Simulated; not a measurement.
# Cd_Ga (+1) in a 72-atom cell of GaN (P6_3mc), part 2 of 2

How does the lattice of GaN (P6_3mc) respond to Cd_Ga at charge +1, and which states lie at the filling edge? The model is a cell of 72 host atoms with 1 Ga taken out and 1 Cd put in.

Plane-wave PAW DFT, r2SCAN; relaxation and single points of a defect supercell at fixed charge in a uniform background.

So far: Set-up; Geometry, r2SCAN.

### Step 3. Levels and charges at this geometry

Level of this step: plane-wave PAW DFT, r2SCAN; single point of a charged defect supercell on the structure relaxed with r2SCAN; PAW set soft_1.

The relaxed structure is kept and the sampling changed to a 2×2×2 shifted mesh. This run also reports how far each state near the gap is spread, and the spin density at the nuclei.

The sampling is now a 2×2×2 shifted mesh.

Contents of qp1_M2.point/input.yaml:

```yaml
crystal:
  checkpoint: "../qp1_M2.relax.run"
  host: checkpoint
total_charge: 1
basis:
  ecutwfc: 500
  xc_grid: 2
hamiltonian:
  xc: r2scan
  pseudopotentials: { kind: paw, paw: { folder: soft_1 } }
kpoints:
  mp_grid: { grid: [2, 2, 2], shift: [0.5, 0.5, 0.5] }
magnetization:
  spin_polarized: true
  initial_magnetization: 2
  spin_locking: { lock_magnetization: hard }
scf:
  occupations: { method: fermi_dirac, width: 0.01 }
  max_iter: 100
output:
  forces: true
  eigenvalues: true
  charged_corrections:
    epsilon: [5.83, 5.83, 6.02]
    static_epsilon: [10.1, 10.1, 11.19]
    defect_position: [0.444444, 0.555556, 0.499553]
  eigenstates: { localisation: true }
  populations: true
  efg: {}
checkpoint:
  read: "../qp1_M2.relax.run"
  write: "../qp1_M2.point.run"
  compress: false
  write_wavefunctions: false
  write_every: 100000
```

Command:

```console
$ dft run input.yaml --threads 4 --pin off --max-ram 15073MiB --backend cpu --events-out ev --progress --plain --runs-dir out
```

Numbers of over 12 decimals in the logs are rounded to 6 here.

Output:

```text
[...]
crystal.checkpoint: the structure is that of <dir>, a `relax` run, at its step 7: its result, under r2scan at a charge of 1 e; 72 atoms read, 0 with a starting moment; crystal.structure_sha256 for this input is
Cd: output.efg is read without spin–orbit coupling, which moves field gradients at and beside such atoms by some per cent and up to a factor of two; PAW files take it under magnetization.noncollinear and magnetization.spin_orbit
[...]
Crystal: 72 atoms, lattice volume = 818.845 Å³
Basis set: ecut = 500 eV, 20899 PW (Γ), exchange–correlation on 144×144×160 points (8 copies of the dense FFT grid, shifted against one another)
Bands: 400, of which v1, the nominal top of the filled ones, is band 327 counted from 1 (326 counted from 0)
Symmetry: 1 space group operations
[...]
k-points: 4 of 8 (time reversal used)
[...]
Stability of the state it starts from, as read at its close in the collinear treatment: not read, because the mixer in use, unlike msr1, does not test its closes by its own steps (another_mixer); its run was given moments
Starting moments: Σ|m| = 2 μB on 72 of 72 sites; this step starts from the density that it was given
[...]
SCF iter  12: F=-154833.479293 eV  HF=-154833.479293 eV  |F-HF|=3.42e-8  |Δ(HF+E_count)|=   5.07e-8  Δρ=2.24e-6 (↑2.17e-6 ↓2.24e-6)  dr2=9.30e-8  dr2_τ=8.92e-10  dr2_m=4.93e-10  M=2.000 μB ∫|m|=2.357 μB  ethr=1.53e-11  ⟨swp⟩=4.2  Hψ=9198  notcnv=0
SCF 1 converged in 12 iterations: F = -154833.479293 eV  dr2 = 9.30e-8
[...]
this state was not tested for a lower state beside it, because the mixer in use, unlike msr1, does not test its closes by its own steps (another_mixer; see scf.mixing.algorithm and scf.lower_state_search)
SCF converged after 12 iterations
Magnetization: 2.0000 μB (328.0000 up, 326.0000 down)
Absolute magnetization: 2.3603 μB (∫|ρ↑−ρ↓|, with the PAW one-centre terms)
[...]
Per-site moments (μB) at R_I (Å): [(0.000352231, 0.800110), (0.00263455, 0.782582), (0.018918, 0.798166), [... 69 left out ...]
Free energy (F): -154833.479293 eV
[...]
Internal energy: -154833.479274 eV  (E = F + TS)
E sigma→0 (E₀):  -154833.479283 eV
Entropy (-TS):   -0.000019 eV (-0.000 meV/atom)
Fermi energy:    9.539096 (↑ 11.158535, ↓ 9.500203) eV
[...]
--- Forces (eV/Å), atoms counted from 1 ---
  atom   1  Ga     0.04808299    -0.00390196     0.00801454
  atom   2  Ga     0.23030477    -0.07741862     0.16383579
  [... 7 atoms left out ...]
  atom  10  Ga    -0.07068632    -0.02640463     0.02209173
  atom  11  N     -0.16995529     0.10188166    -0.13541468
  [... 22 atoms left out ...]
  atom  34  Cd     0.24880346    -0.10256585     0.20430350
  atom  35  N     -0.02539491    -0.00202024    -0.04027580
  atom  36  N     -0.04447572     0.02123052     0.04226665
  [... 3 atoms left out ...]
  atom  40  N      0.00375608    -0.07623525    -0.06250373
  atom  41  Ga    -0.06434120     0.05096526    -0.00052100
  atom  42  Ga     0.02286030     0.06070767     0.01619674
  atom  43  N     -0.14618275     0.05901707    -0.20042348
  [... 14 atoms left out ...]
  atom  58  Ga    -0.04930072    -0.16475164    -0.02278271
  [... 14 atoms left out ...]
  max |Σ_I F_I| component: 6.02e-3 eV/Å
--- PAW observables at the nuclei: V_zz in 10²¹ V/m², potentials from the cell's mean, atoms counted from 1 ---
  [... 18 lines on atoms farther from the defect left out ...]
  atom  10  Ga V_zz =    -1.863949   η = 0.5034   by run symmetry: allowed
            electrostatic potential = -4135.376343 V   contact ρ = 191345.046022 e/Å³   contact ρ_s (e/Å³): all electrons -0.551935, valence -0.545800
  atom  11  N  V_zz =    +1.032405   η = 0.0485   by run symmetry: allowed
[...]
atom  34  Cd V_zz =    -4.579488   η = 0.8368   by run symmetry: allowed
[...]
atom  35  N  V_zz =    +2.195067   η = 0.0099   by run symmetry: allowed
[...]
atom  36  N  V_zz =    -0.366044   η = 0.1758   by run symmetry: allowed
[...]
atom  40  N  V_zz =    +2.092673   η = 0.0260   by run symmetry: allowed
[...]
atom  41  Ga V_zz =    +1.421406   η = 0.5869   by run symmetry: allowed
[...]
atom  42  Ga V_zz =    -1.821812   η = 0.5986   by run symmetry: allowed
[...]
atom  43  N  V_zz =    +1.235072   η = 0.0295   by run symmetry: allowed
[...]
atom  58  Ga V_zz =    -1.855045   η = 0.9828   by run symmetry: allowed
[...]
F Makov-Payne    = n/a  (the rows are of the electrons' constant alone; dft place-levels tells what screens the charge)
[...]
--- Band table (eV; the first three rows and the last of 8) ---
[...]
[... further k-points left out ...]
--- Löwdin populations: 72 sites ---
  site symbol       q [e]    m [muB]
     0     Ga     12.1376    -0.0040
     1     Ga     12.1628    -0.0152
  [... 7 atoms left out ...]
     9     Ga     12.1680    -0.0137
    10      N      5.8770     0.2535
  [... 22 atoms left out ...]
    33     Cd     18.4351     0.0289
    34      N      5.8441     0.3358
    35      N      5.7995     0.0629
  [... 3 atoms left out ...]
    39      N      5.8454     0.3231
    40     Ga     12.1614    -0.0133
    41     Ga     12.1675    -0.0144
    42      N      5.8709     0.2705
  [... 14 atoms left out ...]
    57     Ga     12.1634    -0.0170
  [... 14 atoms left out ...]
  spilling = 0.001875 (of n_electrons = 654.000000)
```

Wall time 7.5 min (4 threads of Arm Neoverse V2, shared host); peak memory 7.9 GiB.

Under r2SCAN at a 2×2×2 shifted mesh the largest force component on this structure is 0.25 eV/Å, so it isn't at rest in these settings.

States next to the filling edge at the first k-point, on the run's own zero (eigenstates.tsv). The participation number counts the atoms that a state is spread over, of 72; bands count from 0.

| spin | band | energy (eV) | occupation | participation | largest share on | share |
| --- | --- | --- | --- | --- | --- | --- |
| down | 320 | 8.891 | 1.00 | 36.3 | N43 | 0.08 |
| down | 321 | 8.984 | 1.00 | 41.5 | N39 | 0.05 |
| down | 322 | 9.046 | 1.00 | 41.4 | N12 | 0.04 |
| down | 323 | 9.136 | 1.00 | 42.9 | N43 | 0.05 |
| down | 324 | 9.229 | 1.00 | 42.8 | N71 | 0.04 |
| down | 325 | 9.278 | 1.00 | 29.6 | N11 | 0.11 |
| down | 326 | 9.587 | 0.00 | 10.4 | N40 | 0.26 |
| down | 327 | 9.684 | 0.00 | 9.4 | N35 | 0.27 |
| down | 328 | 13.504 | 0.00 | 68.9 | N19 | 0.02 |
| down | 329 | 14.278 | 0.00 | 58.3 | Cd34 | 0.03 |
| down | 330 | 14.313 | 0.00 | 59.5 | N19 | 0.03 |
| up | 322 | 8.968 | 1.00 | 43.4 | N7 | 0.04 |
| up | 323 | 9.001 | 1.00 | 43.5 | N11 | 0.04 |
| up | 324 | 9.051 | 1.00 | 38.7 | N11 | 0.07 |
| up | 325 | 9.076 | 1.00 | 41.0 | N40 | 0.05 |
| up | 326 | 9.267 | 1.00 | 44.6 | N40 | 0.06 |
| up | 327 | 9.310 | 1.00 | 45.1 | N35 | 0.05 |
| up | 328 | 13.441 | 0.00 | 68.0 | Cd34 | 0.02 |
| up | 329 | 14.189 | 0.00 | 53.8 | Cd34 | 0.05 |
| up | 330 | 14.270 | 0.00 | 59.6 | N19 | 0.03 |
| up | 331 | 14.552 | 0.00 | 54.9 | Cd34 | 0.04 |
| up | 332 | 14.618 | 0.00 | 66.1 | Ga50 | 0.03 |

Under r2SCAN at the first k-point of a 2×2×2 shifted mesh, the highest filled state is spin up, spread over 45 of 72 atoms, and the lowest empty one, 0.28 eV above it, is spin down, spread over 10 of 72 atoms.

Valence electrons by atom (Löwdin), nearest atoms first, with the excess over far atoms of the same element, which can also hold differences between inequivalent host sites (the log counts sites from 0):

| atom | distance from the centre (Å) | electrons | excess |
| --- | --- | --- | --- |
| Cd34 | 0.03 | 18.435 | - |
| N35 | 2.15 | 5.844 | 0.039 |
| N43 | 2.15 | 5.871 | 0.066 |
| N11 | 2.16 | 5.877 | 0.072 |
| N40 | 2.18 | 5.845 | 0.040 |
| N36 | 3.20 | 5.799 | -0.006 |
| Ga10 | 3.21 | 12.168 | 0.031 |
| Ga42 | 3.21 | 12.168 | 0.031 |

The largest moments in the atoms' spheres: N35 0.24, N40 0.23, N43 0.19, N11 0.18, N27 0.09, N59 0.09 μB.

Isotropic hyperfine couplings from the contact spin densities (Fermi contact term with core polarisation, no dipolar part), the largest:

| atom | isotope | distance from the centre (Å) | contact spin density (e/Å³) | A (MHz) |
| --- | --- | --- | --- | --- |
| Cd34 | 111Cd | 0.03 | -4.54 | 320.0 |
| Ga26 | 69Ga | 3.21 | -0.616 | -49.1 |
| Ga58 | 69Ga | 3.21 | -0.616 | -49.1 |
| Ga66 | 69Ga | 3.22 | -0.571 | -45.5 |
| Ga42 | 69Ga | 3.21 | -0.568 | -45.3 |
| Ga2 | 69Ga | 3.22 | -0.556 | -44.3 |
| Ga10 | 69Ga | 3.21 | -0.552 | -44.0 |
| Ga33 | 69Ga | 3.23 | -0.522 | -41.6 |
| Ga13 | 69Ga | 3.23 | -0.485 | -38.7 |
| Ga37 | 69Ga | 3.23 | -0.485 | -38.6 |

From the caveats of place-levels on the r2SCAN run of this state at a 2×2×2 shifted mesh, each cut to its opening words:

- charge +1 (2 μB): it parts from the run at its places by a charge that spreads by about 2.6 Å along one vector (1.8 Å or more is wide), by its potential at epsilon [5.83, 5.83, [...]
- charge +1 (2 μB): a band-filling correction moves a carrier to the host's band edge, which changes its energy by -0.137 eV
- charge +1 (2 μB): the host's ions (past the first shell or, of a walk that freed a part, those that it held) aren't shown at rest: they stand up to 0.057 Å off their sites, 1.51 [...]
- charge +1 (2 μB): its displacements don't fall off away from the defect: farther atoms stand 0.012 Å off the host's places
- charge +1 (2 μB): flagged: stability check not made

### Step 4. What came out

| Quantity | Value |
| --- | --- |
| charge | +1 |
| total moment | 2.00 μB, locked in the input |
| energy gained in the first finished relaxation of this state as set up | 3.49 eV, from the randomly displaced start |
| largest displacement from the ideal sites | 0.22 Å |
| neighbours of Cd34 | N 2.14, N 2.14, N 2.18, N 2.19, Ga 3.18, Ga 3.18, Ga 3.20, N 3.20, Ga 3.20, Ga 3.21, Ga 3.22, Ga 3.22, Ga 3.23, Ga 3.23 Å |
| move of Cd34 off its site | 0.03 Å |
| highest filled state at the first k-point | spin up, spread over 45 of 72 atoms |
| lowest empty state at the first k-point | 0.28 eV above it, spin down, spread over 10 of 72 atoms |
| largest moment in an atom's sphere | 0.24 μB on N35; 1 other comes within a tenth of that |

In words: At charge +1 the cell relaxes by 3.49 eV from its start (a figure that depends in part on that start) in its first finished relaxation; after the last one (r2SCAN) atoms stand up to 0.22 Å from the ideal sites; at the first k-point the highest filled state is spread over 45 of 72 atoms and the lowest empty one lies 0.28 eV above it. place-levels (r2SCAN) holds charge +1 at 2 μB (lowest) and 0 μB (0.02 eV over the lowest), and puts (+1/0) at -0.04 eV (with band filling) above the valence top, with a gap of 2.35 eV. The energy fell by 3.492 eV from the randomly displaced start; against the sites as typed, N40 ends farthest off, by 0.22 Å, once the mean shift is taken out. Against a neutral run at the same places, place-levels reads the difference in charge as wide (2.60 Å where it is widest against the cell, wide from 1.80 Å); the carrier so read can be that of either run. Under r2SCAN at a 2×2×2 shifted mesh, the place-levels run that reads this state adds a band-filling term of -0.14 eV, which it does where it finds carriers beyond a band edge of the host. Under r2SCAN the spin or a carrier reads as spread out; as far as it is, those hyperfine couplings shrink as the cell grows and aren't those of a centre alone. What this leaves open: r2SCAN makes the gap too small and tends to spread out bound carriers; spin–orbit coupling, which can matter with heavy atoms, is left out; force components of up to 0.25 eV/Å remain in a run at the final settings.

[Logs are printed without paths, hosts, clocks, repeated set-up lines and the standing remarks that a program may print on its own settings, such as how far it seeks lower states.]

[Hosts, paths, dates, database ids (printed as entryN), source tags and the programs' standing remarks are cut or masked in the printed files.]

[A defect's name tells the site on which it was built; relaxed atoms can leave that site.]

[For some hosts the program warned that the k-mesh of the response run may be too coarse for force constants and the static dielectric constant; such warnings are not shown here.]
